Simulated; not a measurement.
## GaP (F-43m): energy less the reference against strain, fitted and tested on a withheld row

System: GaP (F-43m), 1 P and 1 Ga in the cell. From the study “GaP (F-43m): modes against uniaxial strain along [110]”.

Method: DFT LDA, scalar-relativistic, plane waves, PAW; PAW set soft_1. Settings shared by all rows: cutoff 420 eV. The PAW files were made for PBE; the program adapts parts of them to the functional of the run, but their partial waves stay those of PBE, an approximation that was not tested in this session. Only the zone centre was solved, so an instability at another wavevector cannot show here.

Stress is positive in compression; energies are extrapolated to zero smearing, and E0 is that at rest; the edges not held and the atoms are relaxed in each cell.

The table, with one value held back:

```csv
strain (%),energy less the reference (meV/atom)
-4,15.28
-3,8.44
-2,3.69
-1,0.91
0,0.00
1,0.87
2,?
3,7.56
4,13.19
```

Q: Choose a law, fit it, and give the withheld energy less the reference (strain = 2 %).

**Law.** Counted from rest, the energy starts with the square of the strain, and a cubic term holds the first anharmonic part. In symbols, E = c2 x² + c3 x³, x in %, with energy less the reference in meV/atom.

**Fit.** Least squares on 7 rows gives c2 = 0.88951 and c3 = -0.016325.

| strain (%) | computed | fit | computed − fit |
| --- | --- | --- | --- |
| -4 | 15.28 | 15.277 | 0.003 |
| -3 | 8.44 | 8.446 | -0.006 |
| -2 | 3.69 | 3.689 | 0.001 |
| -1 | 0.91 | 0.906 | 0.004 |
| 1 | 0.87 | 0.873 | -0.003 |
| 3 | 7.56 | 7.565 | -0.005 |
| 4 | 13.19 | 13.187 | 0.003 |

The cubic term is negative, so stretching costs less than compression of the same size.

**Prediction.** At strain = 2 % the law predicts 3.427 meV/atom. The computed value is 3.42 meV/atom, within one unit of its last digit of the prediction. The row lies between fitted rows, so this is an interpolation. The miss is of the size of the rounding of the printed values.

Wall times in the study that this comes from, which may hold more runs than are used here (LDA, GaP, 2 atoms, cutoff 420 eV), all on 4 threads of Arm Neoverse V1, shared host:

| run | k-mesh | runs | wall time |
| --- | --- | --- | --- |
| cell relaxation | 8×8×8 | 1 | 3.4 s |
| cell relaxation | 12×12×12 | 9 | 3 to 24 s each |
| DFPT phonons | 12×12×12 | 9 | 32 to 36 s each |

[Logs are printed without paths, hosts, clocks, repeated set-up lines and the standing remarks that a program may print on its own settings, such as how far it seeks lower states.]

[Hosts, paths, dates, database ids (printed as entryN), source tags and the programs' standing remarks are cut or masked in the printed files.]
